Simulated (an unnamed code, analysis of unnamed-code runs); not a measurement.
# Charge state 0 of V_Al-H in Al2O3 (R-3c), part 2 of 2

How does the lattice of Al2O3 (R-3c) respond to V_Al-H at charge 0, and which states lie at the filling edge? The model is a cell of 80 host atoms with 1 Al taken out and 1 H put in.

unnamed code; plane-wave PAW DFT, PBE; relaxation and single points of a defect supercell.

So far. Step 2 (Relaxing the atoms, PBE): Neighbours of the added atoms: H80: O48 0.99, O25 2.21, O19 2.28 Å.

## 3. Single point

Level of this step: plane-wave PAW DFT, PBE; single point of a neutral defect supercell on the structure relaxed with PBE; PAW set soft_1 (unnamed code).

This run also reports how far each state near the gap is spread.

The input, q0.point/input.yaml:

```yaml
crystal:
  checkpoint: "../q0.relax_smeared.run"
  host: checkpoint
basis:
  ecutwfc: 420
  xc_grid: 2
hamiltonian:
  xc: pbe
  pseudopotentials: { kind: paw, paw: { folder: soft_1 } }
kpoints:
  mp_grid: { grid: [1, 1, 1] }
scf:
  occupations: { method: fermi_dirac, width: 0.01 }
  max_iter: 60
output:
  forces: true
  eigenvalues: true
  charged_corrections:
    epsilon: [3.29, 3.29, 3.26]
    static_epsilon: [9.66, 9.66, 11.75]
    defect_position: [0.426056, 0.426056, 0.426056]
  eigenstates: { localisation: true }
  populations: true
  band_densities: [{ bands: [v1, v1] }, { bands: [c1, c1] }]
  write_density: true
  write_potential: true
  volumetric_format: npy
checkpoint:
  read: "../q0.relax_smeared.run"
  write: "../q0.point.run"
  compress: false
  write_wavefunctions: false
  write_every: 100000
```

Run with:

```
$ dft run input.yaml --threads 4 --pin off --max-ram 11304MiB --backend cpu --events-out ev --progress --plain --runs-dir out
```

Numbers of over 12 decimals in the logs are rounded to 6 here.

What it wrote:

```text
[...]
crystal.checkpoint: the structure is that of <dir>, a `relax` run, at its step 7: its result, under pbe at a charge of 0 e; 80 atoms read, 0 with a starting moment; crystal.structure_sha256 for this input is
[...]
Crystal: 80 atoms, lattice volume = 700.532 Å³
Basis set: ecut = 420 eV, 13721 PW (Γ), exchange–correlation on 144×144×144 points (8 copies of the dense FFT grid, shifted against one another)
Bands: 271, of which v1, the nominal top of the filled ones, is band 191 counted from 1 (190 counted from 0)
Symmetry: 1 space group operations
[...]
k-points: 1
[...]
Stability of the state it starts from, as read at its close in the unpolarized treatment: not read negative (Ritz values of 1 − χ₀K, real part plus size of imaginary part, from 1.1 to 1.2, by its mixing steps under no symmetry)
[...]
SCF iter   1: F=—  HF=-44026.071004 eV  |F-HF|=—  |Δ(HF+E_count)|=         —  Δρ=1.07e-6  dr2=1.28e-8  ethr=1.06e-11  ⟨swp⟩=3.0  Hψ=637  notcnv=0
[...]
SCF iter   2: F=-44026.071004 eV  HF=-44026.071004 eV  |F-HF|=8.85e-9  |Δ(HF+E_count)|=  1.82e-10  Δρ=8.71e-7  dr2=1.01e-8  ethr=3.34e-12  ⟨swp⟩=6.0  Hψ=1187  notcnv=0
SCF 1 converged in 2 iterations: F = -44026.071004 eV  dr2 = 1.01e-8
[...]
SCF converged after 2 iterations
Free energy (F): -44026.071004 eV
[...]
Internal energy: -44026.043601 eV  (E = F + TS)
E sigma→0 (E₀):  -44026.057302 eV
Entropy (-TS):   -0.027403 eV (-0.343 meV/atom)
Fermi energy:    7.261922 eV
[...]
--- Forces (eV/Å), atoms counted from 1 ---
  atom   1  Al     0.00236138     0.00321636    -0.00248807
  atom   2  Al     0.00066786     0.00039381    -0.00125748
  [... 14 atoms left out ...]
  atom  17  O      0.00032560    -0.00107496     0.00045629
  [... 1 atom left out ...]
  atom  19  O     -0.00616963    -0.00366923    -0.00154787
  [... 4 atoms left out ...]
  atom  24  O     -0.00057279    -0.00157304     0.00046078
  atom  25  O      0.00264638    -0.00099536     0.00214726
  [... 6 atoms left out ...]
  atom  32  Al    -0.00092127     0.00442137    -0.00077921
  [... 13 atoms left out ...]
  atom  46  O      0.00016665     0.00073280    -0.00109511
  [... 1 atom left out ...]
  atom  48  O      0.00536001    -0.00674142     0.00155415
  [... 13 atoms left out ...]
  atom  62  Al    -0.00092594     0.00453878     0.00105529
  [... 17 atoms left out ...]
  atom  80  H     -0.00136265     0.00631147    -0.00115875
  max |Σ_I F_I| component: 1.69e-5 eV/Å
--- Band table (eV) ---
[...]
--- Löwdin populations: 80 sites ---
  site symbol       q [e]
     0     Al      1.7274
     1     Al      1.7256
  [... 14 atoms left out ...]
    16      O      6.7400
  [... 1 atom left out ...]
    18      O      6.7057
  [... 4 atoms left out ...]
    23      O      6.7230
    24      O      6.7155
  [... 6 atoms left out ...]
    31     Al      1.7129
  [... 13 atoms left out ...]
    45      O      6.7373
  [... 1 atom left out ...]
    47      O      6.6631
  [... 13 atoms left out ...]
    61     Al      1.7162
  [... 17 atoms left out ...]
    79      H      0.5878
  spilling = 0.007525 (of n_electrons = 382.000000)
--- Band densities, each state counted as filled ---
  window                                       electrons  max residual (eV)  cut levels
  bands: [v1, v1]                               2.000000             3.7e-9           0
  bands: [c1, c1]                               2.000000             4.4e-9           0
```

It took 4.7 s on 4 threads of Arm Neoverse V1, shared host; peak memory 0.89 GiB.

From eigenstates.tsv, first k-point; energies on the run's zero. The participation number counts the atoms that a state is spread over, of 80; bands count from 0.

```
spin  band  energy (eV)  occupation  participation  largest share on  share
both   186        6.966        2.00           33.8               O17   0.08
both   187        7.035        2.00           28.9               O25   0.09
both   188        7.190        2.00           18.3               O46   0.15
both   189        7.218        1.98           10.5               O17   0.20
both   190        7.255        1.31           10.9               O24   0.26
both   191        7.268        0.72           11.3               O19   0.18
both   192       13.026        0.00           79.4              Al53   0.01
both   193       15.475        0.00           65.4               H80   0.05
both   194       15.518        0.00           71.5               O56   0.02
both   195       16.038        0.00           33.7               H80   0.13
both   196       16.191        0.00           57.3               O29   0.04
```

Valence electrons by atom (Löwdin), nearest atoms first, with the excess over far atoms of the same element, which can also hold differences between inequivalent host sites (the log counts sites from 0):

| atom | distance from the centre (Å) | electrons | excess |
| --- | --- | --- | --- |
| H80 | 1.06 | 0.588 | - |
| O48 | 1.91 | 6.663 | -0.120 |
| O19 | 2.00 | 6.706 | -0.077 |
| O25 | 2.00 | 6.715 | -0.067 |
| O46 | 2.14 | 6.737 | -0.046 |
| O17 | 2.14 | 6.740 | -0.043 |
| O24 | 2.14 | 6.723 | -0.060 |
| Al1 | 2.54 | 1.727 | 0.002 |

Valence density in the ac plane at fractional y = 0.426, through the centre, with atoms of O and Al and H within 0.45 Å of it. It is the smooth field of the valence electrons, not physical close to the nuclei.

Ten steps, logarithmic in the rise over the least value, from '0' (0.0 e/Å³) to '9' (4.6 e/Å³), each cell a mean:
```
22212344432112222113444332122
33222355543101233223455532101
23322345554211233222456543211
22222234544333322222245543333
43212233333345432112233333455
75322345433457764212344333467
98532467753357987423466643468
98743479975336898633579864347
67653358986423577642469986324
24443235776421234432246886421
11222212344321011222223566421
11112221111111211112332344332
22222343210002332113444332112
33222455420001344223455532101
23322355542000133322456543211
22222234543111011222245543333
43211223333333311111233333455
75311234333356643112344333467
98532356653357886323466643468
98743468975346898533579864347
67653358997423677642469986324
24443235787531245532246886421
11222223466532112222223566421
11112333334432111122332344332
```
Columns run along a (10.4 Å), rows up along c (10.4 Å). Atoms in or near the plane, at fractional coordinates: O at (0.03, 0.22), O at (0.28, 0.12), Al at (0.43, 0.93), O at (0.03, 0.72), O at (0.27, 0.64), Al at (0.93, 0.43), O at (0.53, 0.21), O at (0.78, 0.12), Al at (0.93, 0.92), O at (0.53, 0.72), O at (0.78, 0.62), H at (0.53, 0.46).

Electrostatic potential energy in the ac plane at fractional y = 0.426, through the centre, with atoms of O and Al and H within 0.45 Å of it. With pseudopotentials it is smooth inside the atoms' cores, unlike the true potential.

Ten even steps from '_' (-23 eV) to '@' (14 eV), each cell a mean:
```
%%@@@@@@@@@@@@@@%%++==####++**%%@@@@@@@@@@@@%%##==**%%**++
++%%@@@@@@@@%%%%%%##==##@@%%==##@@@@@@@@@@%%%%%%++++@@@@**
==##%%@@@@%%%%##%%%%**++##%%++++%%@@@@@@%%####%%##++**%%##
==**%%@@@@%%##****##%%##++====++##@@@@%%##******%%##**++==
####%%@@@@%%##++==++##%%%%##**##%%@@@@@@%%**==++**%%%%##**
++%%@@@@@@@@%%**++++**%%%%++==##%%@@@@@@%%##++==++##%%##==
__--%%@@@@@@##==++**##%%%%==__..**%%@@@@@@##******##%%##..
____++%%%%@@**____--%%%%@@%%::__::##%%@@@@==__..**%%@@@@++
##++**%%%%%%%%==____**@@@@@@%%++++##%%%%@@##..__..##@@@@@@
@@@@%%%%%%%%@@%%**==##@@@@@@@@@@@@%%%%%%%%%%**::..**@@@@@@
@@@@@@@@%%%%@@@@@@@@@@@@@@@@@@@@@@@@@@%%%%@@%%##**##%%@@@@
@@@@@@@@@@@@@@@@@@@@@@@@@@@@%%@@@@@@@@@@@@@@%%##++====**%%
##@@@@@@@@@@@@@@@@@@@@@@@@%%**##%%@@@@@@@@@@%%##==**%%**++
++%%@@@@@@@@%%%%@@@@@@@@@@@@**++##@@@@@@@@%%%%%%**++@@@@##
==**%%@@@@%%####%%@@@@@@@@@@@@%%%%%%@@@@%%####%%##++++%%##
==**%%@@@@%%##++++##%%@@@@@@@@@@@@@@@@%%%%******%%##**++==
####%%@@@@@@##++==++##%%@@@@@@@@@@@@@@@@%%**====**%%%%####
++%%@@@@@@@@%%##++==++%%%%%%##@@@@@@@@@@%%##++==++##%%##==
__--%%@@@@@@%%##****##%%%%++..--##@@@@@@@@##******##%%##..
..__++%%%%@@##::__==%%%%@@##..__--##%%@@@@==__..**%%%%@@**
##++**%%%%%%%%==____++@@@@@@%%====##%%%%@@**..__..##@@@@@@
@@@@%%%%%%%%%%%%==..--%%@@@@@@@@%%%%%%%%%%%%**::..**@@@@@@
@@@@@@@@%%%%%%%%%%##**##%%@@@@@@@@@@@@%%%%@@%%##**##%%@@@@
@@@@@@@@@@@@@@%%%%**====++##@@@@@@@@@@@@@@@@%%##++==++**%%
```
Columns run along a (10.4 Å; values clipped at the 3rd and 97th percentile), rows up along c (10.4 Å). Atoms in or near the plane, at fractional coordinates: O at (0.03, 0.22), O at (0.28, 0.12), Al at (0.43, 0.93), O at (0.03, 0.72), O at (0.27, 0.64), Al at (0.93, 0.43), O at (0.53, 0.21), O at (0.78, 0.12), Al at (0.93, 0.92), O at (0.53, 0.72), O at (0.78, 0.62), H at (0.53, 0.46).

From the caveats of place-levels on the PBE run of this state at the zone centre alone, each cut to its opening words:

- charge 0: its only k-point is the zone centre, where a defect's energies can be off by tenths of an eV or more
- charge 0: its displacements don't fall off away from the defect: farther atoms stand 0.013 Å off the host's places

## 4. Results

- charge: 0
- total moment: none, the run has no spin polarisation
- energy over the lowest state of this charge, uncorrected: 0.20 eV
- energy gained in the first finished relaxation of this state as set up: 2.81 eV, from the start as set up
- largest displacement from the places given at the start: 0.39 Å
- atoms nearest to the centre: H 1.06, O 1.91, O 2.00, O 2.00, O 2.14, O 2.14, O 2.14 Å
- states at the filling edge: filled in part

At charge 0 the cell relaxes by 2.81 eV from its start (a figure that depends in part on that start) in its first finished relaxation; after the last one (PBE) atoms stand up to 0.39 Å from the places given at the start. place-levels (PBE) holds charge 0 at 2 μB (lowest) and 0 μB (0.20 eV over the lowest), and puts (0/−1) at 0.61 eV above the valence top, with a gap of 5.85 eV. Another run of this charge, with another spin or start, lies 0.20 eV lower under PBE at the zone centre alone, so this is not the ground state. The energy fell by 2.813 eV from the randomly displaced start; against the sites as typed, H80 ends farthest off, by 0.39 Å, once the mean shift is taken out. Under PBE at the zone centre alone, some levels at the filling edge are filled in part, under a smearing of 0.01 eV. Keep in mind: sampling at the zone centre alone can move energies of charged and open-shell states by tenths of an eV or more in cells of this size; PBE makes the gap too small and tends to spread out bound carriers.

[Logs are printed without paths, hosts, clocks, repeated set-up lines and the standing remarks that a program may print on its own settings, such as how far it seeks lower states.]

[Hosts, paths, dates, database ids (printed as entryN), source tags and the programs' standing remarks are cut or masked in the printed files.]

[A defect's name tells the site on which it was built; relaxed atoms can leave that site.]

[For some hosts the program warned that the k-mesh of the response run may be too coarse for force constants and the static dielectric constant; such warnings are not shown here.]
